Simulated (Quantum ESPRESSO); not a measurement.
# The valence band of TlClO3 as photoemission sees it, part 17 of 19

Wanted: projected DOS of TlClO3, weighted into photoemission and X-ray emission spectra, at several levels of theory.

Quantum ESPRESSO 7.5; DFT, PBEsol, plane waves, ultrasoft GBRV pseudopotentials, scalar-relativistic (the session's first sound run).

So far. Step 10 (With LDA: self-consistent run): At this level the gap is 4.10 eV on the k-mesh of the self-consistent run, which can miss the band edges. Step 13 (With LDA: bands): At this level the gap is 4.10 eV on the path.

## Step 17: Other settings: self-consistent run

The geometry of step 2 again, with the cutoff, the density grid and the solver changed.

This step: DFT, PBEsol, plane waves, ultrasoft GBRV pseudopotentials, scalar-relativistic; changed: ecutwfc = 24, diagonalization = "paro" (Quantum ESPRESSO 7.5).

Other settings are tried.

The input, scf.in:

```
&control
  calculation = 'scf'
  prefix = 'pes'
  outdir = './tmp'
  pseudo_dir = './pp'
  tprnfor = .true.
  tstress = .true.
/
&system
  ibrav = 0
  nat = 5
  ntyp = 3
  ecutwfc = 24.0
  ecutrho = 120.0
  occupations = 'smearing'
  nbnd = 33
  smearing = 'fd'
  degauss = 0.00147
/
&electrons
  conv_thr = 3e-08
  mixing_beta = 0.5
  electron_maxstep = 120
  diagonalization = 'paro'
/
ATOMIC_SPECIES
Tl 204.3800 tl_pbesol_v1.2.uspp.F.UPF
Cl 35.4500 cl_pbesol_v1.4.uspp.F.UPF
O 15.9990 o_pbesol_v1.2.uspp.F.UPF
CELL_PARAMETERS angstrom
 3.058187764 1.765645529 2.908599315
 -3.058187764 1.765645529 2.908599315
 0.000000000 -3.531291058 2.908599315
ATOMIC_POSITIONS crystal
Tl 0.999344000 0.999344000 0.999344000
Cl 0.511158000 0.511158000 0.511158000
O 0.444228000 0.841042000 0.444228000
O 0.444228000 0.444228000 0.841042000
O 0.841042000 0.444228000 0.444228000
K_POINTS automatic
6 6 6 0 0 0
```

On the command line:

```bash
$ OMP_NUM_THREADS=1 mpirun -n 4 pw.x -nk 4 -in scf.in > scf.out
```

The log of the run:

```text
[banner, memory and clock lines left out]
Program PWSCF v.7.5 starts

          URL

     Message from routine setup:
     using ibrav=0 with symmetry is DISCOURAGED, use correct ibrav instead

     G-vector sticks info

     bravais-lattice index     =            0
     lattice parameter (alat)  =       8.6454  a.u.
     unit-cell volume          =     635.9155 (a.u.)^3
     number of atoms/cell      =            5
     number of atomic types    =            3
     number of electrons       =        38.00
     number of Kohn-Sham states=           33
     kinetic-energy cutoff     =      24.0000  Ry
     charge density cutoff     =     120.0000  Ry
     scf convergence threshold =      3.0E-08
     mixing beta               =       0.5000
     number of iterations used =            8  plain     mixing
     Exchange-correlation= SLA  PW   PSX  PSC
                           (   1   4  10   8   0   0   0)

     celldm(1)=   8.645361  celldm(2)=   0.000000  celldm(3)=   0.000000
     celldm(4)=   0.000000  celldm(5)=   0.000000  celldm(6)=   0.000000

     crystal axes: (cart. coord. in units of alat)
               a(1) = (   0.668467   0.385940   0.635769 )
               a(2) = (  -0.668467   0.385940   0.635769 )
               a(3) = (   0.000000  -0.771879   0.635769 )

     reciprocal axes: (cart. coord. in units 2 pi/alat)
               b(1) = (  0.747980  0.431847  0.524299 )
               b(2) = ( -0.747980  0.431847  0.524299 )
               b(3) = (  0.000000 -0.863693  0.524299 )

     PseudoPot. # 1 for Tl read from file:
     ./pp/tl_pbesol_v1.2.uspp.F.UPF
     Pseudo is Ultrasoft + core correction, Zval = 13.0
     Generated by new atomic code, or converted to UPF format
     Using radial grid of  899 points,  6 beta functions with:
                l(1) =   0
                l(2) =   0
                l(3) =   1
                l(4) =   1
                l(5) =   2
                l(6) =   2
     Q(r) pseudized with  6 coefficients,  rinner =    1.100   1.100   1.100
                                                       1.100   1.100

     PseudoPot. # 2 for Cl read from file:
     ./pp/cl_pbesol_v1.4.uspp.F.UPF
     Pseudo is Ultrasoft + core correction, Zval =  7.0
     Generated by new atomic code, or converted to UPF format
     Using radial grid of  909 points,  6 beta functions with:
                l(1) =   0
                l(2) =   0
                l(3) =   1
                l(4) =   1
                l(5) =   2
                l(6) =   2
     Q(r) pseudized with  8 coefficients,  rinner =    1.300   1.300   1.300
                                                       1.300   1.300

     PseudoPot. # 3 for O  read from file:
     ./pp/o_pbesol_v1.2.uspp.F.UPF
     Pseudo is Ultrasoft + core correction, Zval =  6.0
     Generated by new atomic code, or converted to UPF format
     Using radial grid of  737 points,  5 beta functions with:
                l(1) =   0
                l(2) =   0
                l(3) =   1
                l(4) =   1
                l(5) =   2
     Q(r) pseudized with  8 coefficients,  rinner =    0.900   0.900   0.900
                                                       0.900   0.900

     atomic species   valence    mass     pseudopotential
     Tl               13.00   204.38000     Tl( 1.00)
     Cl                7.00    35.45000     Cl( 1.00)
     O                 6.00    15.99900     O ( 1.00)

      6 Sym. Ops. (no inversion) found

   Cartesian axes

     site n.     atom                  positions (alat units)
         1        Tl     tau(   1) = (   0.0000000  -0.0000000   1.9060570  )
         2        Cl     tau(   2) = (   0.0000000   0.0000000   0.9749359  )
         3        O      tau(   3) = (  -0.2652570   0.1531462   1.0995619  )
         4        O      tau(   4) = (   0.0000000  -0.3062924   1.0995619  )
         5        O      tau(   5) = (   0.2652570   0.1531462   1.0995619  )

     number of k points=    32  Fermi-Dirac smearing, width (Ry)=  0.0015
                       cart. coord. in units 2pi/alat
        k(    1) = (   0.0000000   0.0000000   0.0000000), wk =   0.0092593
        k(    2) = (   0.0000000  -0.1439489   0.0873832), wk =   0.0555556
        k(    3) = (   0.0000000  -0.2878977   0.1747664), wk =   0.0555556
        k(    4) = (   0.0000000   0.4318466  -0.2621496), wk =   0.0277778
        k(    5) = (  -0.1246634  -0.0719744   0.1747664), wk =   0.0555556
        k(    6) = (  -0.1246634  -0.2159233   0.2621496), wk =   0.1111111
        k(    7) = (  -0.1246634   0.5038210  -0.1747664), wk =   0.1111111
        k(    8) = (  -0.1246634   0.3598722  -0.0873832), wk =   0.1111111
        k(    9) = (  -0.1246634   0.2159233   0.0000000), wk =   0.0555556
        k(   10) = (  -0.2493267  -0.1439489   0.3495327), wk =   0.0555556
        k(   11) = (  -0.2493267   0.5757955  -0.0873832), wk =   0.1111111
        k(   12) = (  -0.2493267   0.4318466  -0.0000000), wk =   0.0555556
        k(   13) = (   0.3739901   0.2159233  -0.5242991), wk =   0.0277778
        k(   14) = (  -0.0000000  -0.0000000   0.2621496), wk =   0.0185185
        k(   15) = (  -0.0000000  -0.1439489   0.3495327), wk =   0.0555556
        k(   16) = (  -0.0000000   0.5757955  -0.0873832), wk =   0.0555556
[...]
k(   25) = (   0.4986535  -0.0000000  -0.2621496), wk =   0.0555556
        k(   26) = (   0.3739901   0.2159233  -0.2621496), wk =   0.0555556
        k(   27) = (  -0.0000000  -0.0000000   0.5242991), wk =   0.0185185
        k(   28) = (  -0.0000000   0.7197443   0.0873832), wk =   0.0555556
        k(   29) = (  -0.0000000   0.5757955   0.1747664), wk =   0.0555556
        k(   30) = (   0.6233169   0.3598722  -0.3495327), wk =   0.0555556
        k(   31) = (   0.6233169   0.2159233  -0.2621496), wk =   0.0555556
        k(   32) = (   0.0000000   0.0000000  -0.7864487), wk =   0.0092593

     Dense  grid:    14083 G-vectors     FFT dimensions: (  32,  32,  32)

     Smooth grid:    10115 G-vectors     FFT dimensions: (  27,  27,  27)

     Check: negative core charge=   -0.000034

     Initial potential from superposition of free atoms

     starting charge      37.9956, renormalised to      38.0000

     negative rho (up, down):  6.003E-02 0.000E+00
     Starting wfcs are   25 randomized atomic wfcs +    8 random wfcs

     per-process dynamical memory:    27.5 Mb

     Self-consistent Calculation

     iteration #  1     ecut=    24.00 Ry     beta= 0.50
     ParO style diagonalization
     ethr =  1.00E-02,  avg # of iterations = 10.0

     negative rho (up, down):  5.778E-02 0.000E+00

[...]
total energy              =    -274.04297172 Ry
     estimated scf accuracy    <       0.01057660 Ry

     iteration #  4     ecut=    24.00 Ry     beta= 0.50
     ParO style diagonalization
     ethr =  2.78E-05,  avg # of iterations =  5.4

     negative rho (up, down):  5.653E-02 0.000E+00

     total energy              =    -274.04397856 Ry
     estimated scf accuracy    <       0.00045640 Ry

     iteration #  5     ecut=    24.00 Ry     beta= 0.50
     ParO style diagonalization
     ethr =  1.20E-06,  avg # of iterations =  6.4

     negative rho (up, down):  5.646E-02 0.000E+00

     total energy              =    -274.04406532 Ry
     estimated scf accuracy    <       0.00000974 Ry

     iteration #  6     ecut=    24.00 Ry     beta= 0.50
     ParO style diagonalization
     ethr =  2.56E-08,  avg # of iterations =  6.6

     negative rho (up, down):  5.643E-02 0.000E+00

     total energy              =    -274.04406892 Ry
     estimated scf accuracy    <       0.00000149 Ry

     iteration #  7     ecut=    24.00 Ry     beta= 0.50
     ParO style diagonalization
     ethr =  3.93E-09,  avg # of iterations =  6.7

     negative rho (up, down):  5.642E-02 0.000E+00

     total energy              =    -274.04406958 Ry
     estimated scf accuracy    <       0.00000006 Ry

     iteration #  8     ecut=    24.00 Ry     beta= 0.50
     ParO style diagonalization
     ethr =  1.57E-10,  avg # of iterations =  7.8

     negative rho (up, down):  5.642E-02 0.000E+00

     End of self-consistent calculation

          k = 0.0000 0.0000 0.0000 (  1245 PWs)   bands (ev):

   -20.9370 -15.8630 -15.8630  -7.6393  -5.8880  -5.8880  -5.8279  -5.8145
    -5.8145  -3.9625  -3.6303  -3.6303   0.2042   0.6370   0.6370   1.4976
     1.4976   2.5987   2.6045   8.6691   9.3105   9.3105  10.3830  10.3830
    11.1406  13.2684  13.2684  13.8002  16.3245  16.3245  16.9634  17.7729
    18.9373

          k = 0.0000-0.1439 0.0874 (  1256 PWs)   bands (ev):

   -20.9339 -15.8798 -15.8641  -7.6578  -5.8856  -5.8732  -5.8332  -5.8191
    -5.8176  -3.9975  -3.6374  -3.4936  -0.2203   0.5786   0.8295   1.5259
     1.7618   2.5743   2.6256   8.4854   9.1067   9.3555   9.9319  10.3633
    11.0157  13.4309  13.7169  14.5903  15.7181  16.2883  16.4970  18.1304
    18.8007

          k = 0.0000-0.2879 0.1748 (  1266 PWs)   bands (ev):

   -20.9232 -15.9117 -15.8632  -7.6901  -5.8789  -5.8563  -5.8388  -5.8238
    -5.8131  -3.9842  -3.6385  -3.2831  -0.6924   0.4715   0.8895   1.5802
     2.2457   2.5529   2.7313   7.6548   9.1585   9.4650   9.5629  10.3376
    10.7347  13.8252  14.1801  15.0534  15.6872  16.1332  16.5866  18.3999
    18.8810

          k = 0.0000 0.4318-0.2621 (  1278 PWs)   bands (ev):

   -20.9196 -15.9282 -15.8628  -7.7076  -5.8740  -5.8617  -5.8349  -5.8274
    -5.8075  -3.9595  -3.6377  -3.1959  -0.8815   0.4057   0.8973   1.6009
     2.4577   2.5355   2.8112   7.2320   8.9523   9.5268   9.8346  10.3171
    10.4329  14.0711  14.3885  15.0249  15.2631  16.0206  17.7380  18.4766
    18.8995

          k =-0.1247-0.0720 0.1748 (  1265 PWs)   bands (ev):

[...]
18.5877

          k =-0.1247-0.2159 0.2621 (  1265 PWs)   bands (ev):

[...]
18.6592

          k =-0.1247 0.5038-0.1748 (  1269 PWs)   bands (ev):

[...]
18.7506

          k =-0.1247 0.3599-0.0874 (  1263 PWs)   bands (ev):

[...]
18.5976

          k =-0.1247 0.2159 0.0000 (  1261 PWs)   bands (ev):

[...]
18.7897

          k =-0.2493-0.1439 0.3495 (  1264 PWs)   bands (ev):

[...]
18.9511

          k =-0.2493 0.5758-0.0874 (  1266 PWs)   bands (ev):

[...]
18.7732

          k =-0.2493 0.4318-0.0000 (  1265 PWs)   bands (ev):

[...]
18.5438

          k = 0.3740 0.2159-0.5243 (  1266 PWs)   bands (ev):

[...]
18.6933

          k =-0.0000-0.0000 0.2621 (  1260 PWs)   bands (ev):

[...]
18.4196

          k =-0.0000-0.1439 0.3495 (  1262 PWs)   bands (ev):

[...]
18.4902

          k =-0.0000 0.5758-0.0874 (  1268 PWs)   bands (ev):

[...]
18.7460

          k =-0.0000 0.4318-0.0000 (  1270 PWs)   bands (ev):

[...]
k =-0.0000 0.2879 0.0874 (  1254 PWs)   bands (ev):

[...]
k =-0.1247-0.0720 0.4369 (  1259 PWs)   bands (ev):

[...]
k =-0.1247 0.6478 0.0000 (  1264 PWs)   bands (ev):

[...]
k =-0.1247 0.5038 0.0874 (  1266 PWs)   bands (ev):

[...]
k =-0.1247 0.3599 0.1748 (  1265 PWs)   bands (ev):

[...]
k = 0.4987 0.2879-0.4369 (  1265 PWs)   bands (ev):

[...]
k = 0.4987 0.1439-0.3495 (  1270 PWs)   bands (ev):

[...]
k = 0.4987-0.0000-0.2621 (  1266 PWs)   bands (ev):

[...]
18.6645

          k = 0.3740 0.2159-0.2621 (  1259 PWs)   bands (ev):

[...]
18.7249

          k =-0.0000-0.0000 0.5243 (  1253 PWs)   bands (ev):

[...]
19.0526

          k =-0.0000 0.7197 0.0874 (  1254 PWs)   bands (ev):

[...]
19.0813

          k =-0.0000 0.5758 0.1748 (  1255 PWs)   bands (ev):

[...]
18.6130

          k = 0.6233 0.3599-0.3495 (  1253 PWs)   bands (ev):

[...]
19.8292

          k = 0.6233 0.2159-0.2621 (  1258 PWs)   bands (ev):

   -20.8848 -15.9287 -15.9200  -7.9902  -5.8633  -5.8372  -5.8160  -5.8109
    -5.8018  -3.6230  -3.3012  -3.2428  -0.5921   0.1380   1.0699   1.7983
     1.9746   2.6921   2.9786   7.8207   8.0521   8.1573   9.3474   9.4688
    10.1779  13.7290  14.7672  15.9639  16.2551  17.9023  18.0653  18.5089
    18.8817

          k = 0.0000 0.0000-0.7864 (  1238 PWs)   bands (ev):

   -20.8717 -15.9301 -15.9301  -8.0997  -5.8318  -5.8318  -5.8059  -5.7950
    -5.7950  -3.5761  -3.2355  -3.2355   0.0699   0.0699   0.5320   1.9302
     1.9302   2.8178   3.0552   7.3494   7.7005   7.7005   9.6169   9.6169
    10.0418  13.9630  15.2146  15.6389  15.6389  18.1271  18.1271  19.1023
    20.4081

     the Fermi energy is     4.9537 ev

!    total energy              =    -274.04406973 Ry
     estimated scf accuracy    <          5.3E-09 Ry
     smearing contrib. (-TS)   =       0.00000000 Ry
     internal energy E=F+TS    =    -274.04406973 Ry

     The total energy is F=E-TS. E is the sum of the following terms:
     one-electron contribution =     -93.56994968 Ry
     hartree contribution      =      68.46309554 Ry
     xc contribution           =     -92.57780173 Ry
     ewald contribution        =    -156.35941386 Ry

     convergence has been achieved in   8 iterations

     negative rho (up, down):  5.642E-02 0.000E+00

     Forces acting on atoms (cartesian axes, Ry/au):

     atom    1 type  1   force =     0.00000000   -0.00000000    0.00254308
     atom    2 type  2   force =     0.00000000   -0.00000000   -0.01235266
     atom    3 type  3   force =    -0.00507751    0.00293150    0.00326986
     atom    4 type  3   force =     0.00000000   -0.00586300    0.00326986
     atom    5 type  3   force =     0.00507751    0.00293150    0.00326986

     Total force =     0.017154     Total SCF correction =     0.000088

     Computing stress (Cartesian axis) and pressure

     negative rho (up, down):  5.642E-02 0.000E+00
          total   stress  (Ry/bohr**3)                   (kbar)     P=     -275.18
  -0.00182233   0.00000000   0.00000000         -268.07        0.00        0.00
  -0.00000000  -0.00182233  -0.00000000           -0.00     -268.07       -0.00
  -0.00000000  -0.00000000  -0.00196719           -0.00       -0.00     -289.38

     XML data file, charge density, pseudopotentials, collected wavefunctions

                                        0.00s GPU  (    1323 calls)
```

Wall time 13 s (4 MPI ranks of Arm Neoverse V2, shared host); 52 s of CPU time.

Residual by cycle:

cycle, log10 residual and a bar from the least value:
```
        1        1.1 ##############################
        2        0.7 #############################
        3       -0.8 #######################
        4       -2.2 ##################
        5       -3.9 ############
        6       -4.7 #########
        7       -6.1 ####
        8       -7.1
```

The run finished with changed settings (ecutwfc = 24 and diagonalization = "paro"); it serves as a test.

(Continued in part 18 of 19.)

[Logs are printed without paths, hosts, clocks, repeated set-up lines and the standing remarks that a program may print on its own settings, such as how far it seeks lower states.]

[Hosts, paths, dates, database ids (printed as entryN), source tags and the programs' standing remarks are cut or masked in the printed files.]

[Maps of the electrostatic potential energy from the unnamed code leave out the sawtooth potential of an applied field or a dipole correction, so their vacuum need not be flat; work functions include it.]

[Peak lists hold at most the 14 tallest peaks of each spectrum; further lines can be left out.]
